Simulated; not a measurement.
## CdTe (F-43m): the dielectric response by several routes

Aim: the electronic dielectric constant of CdTe (F-43m) by perturbation theory, a sum over states and the RPA step of G0W0.

Program: an electronic-structure code. Level of theory: linear response on PBE, plane waves, PAW. Results are calculated unless marked as measured.

Most raw output is cut from this account.

## (1) Starting point

Symmetry: F-43m, No. 216, cubic system. Conventional cell: a = 6.480 Å, b = 6.480 Å, c = 6.480 Å, α = 90.00°, β = 90.00°, γ = 90.00°. Nearest to Cd lie 4 Te at 2.81 Å. Nearest to Te lie 4 Cd at 2.81 Å. Farther neighbours and most contacts between anions are not listed.

The cell and positions come from the Crystallography Open Database and are kept as given unless a step says otherwise. Spin-orbit coupling is left out unless a step names it. The default PAW set here is soft_2. Its files were made with PBE.

## (2) Response to a homogeneous field

The response to a uniform field gives ε∞, a yardstick for the screening that GW builds on its mesh.

This step: dielectric response by perturbation theory, PBE, plane waves, PAW.

input.yaml reads:

```yaml
crystal:
  lattice:
    - [0.0, 3.24, 3.24]
    - [3.24, 0.0, 3.24]
    - [3.24, 3.24, 0.0]
  atoms:
    - { symbol: Cd, position: [0.0, 0.0, 0.0] }
    - { symbol: Te, position: [0.25, 0.25, 0.25] }
kpoints:
  mp_grid: { grid: [6, 6, 6] }
hamiltonian:
  xc: pbe
scf:
  occupations: { method: fixed }
dielectric: {}
```

Run with:

```
> dft run input.yaml --threads 3 --pin off --max-ram 92160MiB --backend cuda --events-out ev --progress --plain --runs-dir out --devices 1 --max-vram 13GiB  # rebuilt from the run's record
```

Elapsed: 30 s, on 1 × NVIDIA H100 80GB HBM3 (shared by 6 runs) with 3 threads of AMD EPYC 7R13 (Zen 3), shared host; peak memory 1.4 GiB; 26 s of CPU time.

This step gave:

| Property | Result |
| --- | --- |
| stated error of ε∞ | 0.024 |

One over ε∞ averages 0.12, well under the quarter of exact exchange in PBE0, which by this rule of thumb may open the gap too far.

High-frequency dielectric tensor:

```
8.67 0.00 0.00
0.00 8.67 0.00
0.00 0.00 8.67
```

Born effective charge (e), principal values of the symmetric part by kind of site:

```
atom  atoms with these values    low  middle   high   mean
 Cd1                        1   2.18    2.18   2.18   2.18
 Te2                        1  -2.18   -2.18  -2.18  -2.18
```

In full for Cd1:

```
2.18 0.00 0.00
0.00 2.18 0.00
0.00 0.00 2.18
```

## (3) Independent-particle spectrum

The independent-particle spectrum shows where the oscillator strength lies, before excitons and local fields.

This step: independent-particle optics on PBE, plane waves, PAW.

Changes to input.yaml since step 2:

```diff
@@ -14,2 +14,4 @@
   occupations: { method: fixed }
-dielectric: {}
+  n_extra_bands: 46
+output:
+  optics: { e_range: [0, 25], de: 0.1, sigma: 0.2 }
```

Elapsed: 14 s, on 1 × NVIDIA H100 80GB HBM3 (shared by 6 runs) with 3 threads; peak memory 1.3 GiB; 24 s of CPU time.

Numbers from this step:

```
ε∞ without local fields (xx, yy, zz)                                   : 9.157, 9.157, 9.157
electrons in the f-sum (xx, yy, zz)                                    : 25.94, 25.94, 25.94
bands in the explicit sum (the static value is completed to all bands) : 64
```

The sum gives ε∞ = 9.16 without local fields.

Independent particles, no local fields, Gaussian width 0.2 eV. Table of ε₂, xx=yy=zz by photon energy; read off at these points:

```
photon energy (eV)  ε₂, xx=yy=zz
              0.00             0
              0.50        0.0158
              1.00          1.13
              1.50          1.83
              2.00          2.65
              2.50          6.66
              2.80          9.38
              3.00          8.60
              3.50          7.11
              4.00          7.97
              4.50          17.9
              5.00          8.75
              5.50          7.02
              5.80          9.31
              6.00          8.42
              6.50          5.25
              7.00          4.11
              7.50          2.62
              8.00          1.93
              8.50          1.58
              9.00          1.41
              9.50          1.21
             10.00         0.965
             10.50         0.915
             11.00         0.952
             11.50         0.766
             12.00         0.599
             12.50         0.666
             13.00         0.745
             13.50         0.757
             14.00         0.666
             14.50         0.441
             15.00         0.412
             15.50         0.455
             16.00         0.400
             16.50         0.430
             17.00         0.362
             17.50         0.338
             18.00         0.353
             18.50         0.381
             19.00         0.432
             19.50         0.431
             20.00         0.356
             20.50         0.343
             21.00         0.298
             21.50         0.275
             22.00         0.298
             22.50         0.298
             23.00         0.306
             23.50         0.289
             24.00         0.298
             24.50         0.296
             25.00         0.236
```

The loss function, xx=yy=zz has structure finer than the step of the table below, so its rows give means over 1 eV, whole bins alone (the curve runs from 0 to 25 eV). Peaks (eV: height): 12.0: 1.67, 14.4: 1.96.

Independent particles, no local fields, Gaussian width 0.2 eV. Loss function, xx=yy=zz against photon energy; means over each step:

```
photon energy (eV)  loss function, xx=yy=zz
                 1                  0.00942
                 2                   0.0211
                 3                   0.0601
                 4                   0.0567
                 5                    0.105
                 6                    0.117
                 7                    0.158
                 8                    0.260
                 9                    0.438
                10                    0.722
                11                     1.01
                12                     1.50
                13                     1.28
                14                     1.54
                15                     1.48
                16                     1.12
                17                    0.936
                18                    0.673
                19                    0.658
                20                    0.691
                21                    0.554
                22                    0.456
                23                    0.440
                24                    0.422
```

Independent particles, no local fields, Gaussian width 0.2 eV. ε₁, xx=yy=zz against photon energy:

photon energy (eV), ε₁, xx=yy=zz and a bar from the least value:
```
        0        9.1 ##########################
        1       10.2 ############################
        2       11.2 ##############################
        3        7.5 ######################
        4        9.2 ##########################
        5       -2.5 #
        6       -2.7 
        7       -2.9 
        8       -1.8 ##
        9       -1.1 ####
       10       -0.6 #####
       11       -0.2 ######
       12        0.0 ######
       13        0.1 ######
       14        0.1 ######
       15        0.3 #######
       16        0.5 #######
       17        0.5 #######
       18        0.6 #######
       19        0.7 ########
       20        0.6 #######
       21        0.7 ########
       22        0.8 ########
       23        0.8 ########
       24        0.8 ########
       25        0.8 ########
```

## (4) RPA screening from the G0W0 run

Now the one-shot GW correction: screening in the RPA, then the self-energy of the levels asked for.

This step: G0W0 on PBE, plane waves, PAW.

input.yaml, the sections that differ from step 3:

```yaml
kpoints:
  mp_grid: { grid: [4, 4, 4] }
scf:
  occupations: { method: fixed }
gw:
  n_empty_bands: 436
  ecut_chi: 200.0
  qp_bands: [v2, c2]
  qp_kpoints: band_edges
  screening: { model: contour_deformation }
# crystal, hamiltonian: as in step 3
# output: removed
```

Elapsed: 13 s, on 1 × NVIDIA H100 80GB HBM3 (shared by 6 runs) with 3 threads; peak memory 1.5 GiB; 19 s of CPU time.

This step gave:

```yaml
bands_summed: 454
rpa_eps_infinity_on_this_mesh_eigenvalues: 26.07, 26.07, 26.07
plane_waves_in_the_screening_matrix: 411
g0w0_gap_on_the_mesh: 1.351 eV
k_of_the_valence_top: 0, 0, 0
k_of_the_conduction_bottom: 0, 0, 0
starting_gap_on_the_mesh: 0.7616 eV
least_direct_g0w0_gap_on_the_computed_points: 1.351 eV
```

The gap on the mesh goes from 0.76 eV to 1.35 eV, a correction of +0.59 eV. Between the two edge states, bare exchange in place of the xc potential would open the gap by 6.00 eV, and correlation takes back 5.41 eV.

Mean over the mesh in bins of 0.25 1/Å. Static inverse dielectric function, diagonal against length of q+G:

```
length of q+G (Å⁻¹)  static inverse dielectric function, diagonal
               0.45                                         0.214
               0.78                                         0.314
               1.06                                         0.399
               1.25                                         0.470
               1.51                                         0.542
               1.80                                         0.626
               2.05                                         0.685
               2.24                                         0.721
               2.50                                         0.766
               2.78                                         0.806
               3.02                                         0.836
               3.23                                         0.860
               3.48                                         0.885
               3.75                                         0.906
               3.99                                         0.921
               4.24                                         0.934
               4.52                                         0.946
               4.77                                         0.954
               5.00                                         0.961
               5.26                                         0.967
               5.51                                         0.972
               5.76                                         0.976
               6.00                                         0.979
               6.25                                         0.982
               6.50                                         0.985
               6.75                                         0.987
               7.00                                         0.989
               7.18                                         0.990
```

## (5) The values together

Times are wall times on 1 × NVIDIA H100 80GB HBM3 (shared by 6 runs) with 3 threads of AMD EPYC 7R13 (Zen 3), shared host, good to a factor of about two.

```
                                          method                            mesh  ε∞, low  middle   high   mean  time
perturbation theory (local fields and xc kernel)  6×6×6 (response on 512 points)     8.67    8.67   8.67   8.67  30 s
               sum over states (no local fields)                           6×6×6     9.16    9.16   9.16   9.16  14 s
           RPA with local fields, on the GW mesh                           4×4×4    26.07   26.07  26.07  26.07  13 s
```

## (6) Outcome

- perturbation theory (local fields and xc kernel): 8.67, 8.67, 8.67
- sum over states (no local fields): 9.16, 9.16, 9.16
- RPA with local fields, on the GW mesh: 26.07, 26.07, 26.07

**Reading.** Mean Born effective charge: Cd1 2.18, Te2 -2.18 e. Distinct peaks of the ε₂, xx=yy=zz stand at 2.8, 4.5 and 5.8 eV; the one at 4.5 eV is strongest. The most distinct maxima of the loss function, xx=yy=zz lie at 12.0 and 14.4 eV, the highest at 14.4 eV. The sum without local fields gives 9.16 in the mean against 8.67 by perturbation theory; local fields lower ε∞ and the xc kernel gives part of it back, though the sum also carries the error of its own mesh. The RPA values on the 4×4×4 mesh average 3.01 times those of perturbation theory (means 26.07 and 8.67). Without the xc kernel RPA should lie a little lower; it lies higher here. Perturbation theory sums its response on a denser mesh of its own, so the coarser sum of the GW run is the likely cause. Ions are clamped, so the lattice part of the static constant is not in these numbers.

[Paths, hosts, dates, memory and timing lines, banners, echoed tables and standing remarks are left out of the program output.]

[Logs are printed without paths, hosts, clocks, repeated set-up lines and the standing remarks that a program may print on its own settings, such as how far it seeks lower states.]

[Runs of the session that timed out or met a known fault of the program may be left out.]

[Cells called generated may have been cut or substituted from an entry of the Crystallography Open Database or the Materials Project.]

[Hosts, paths, dates, database ids (printed as entryN), source tags and the programs' standing remarks are cut or masked in the printed files.]
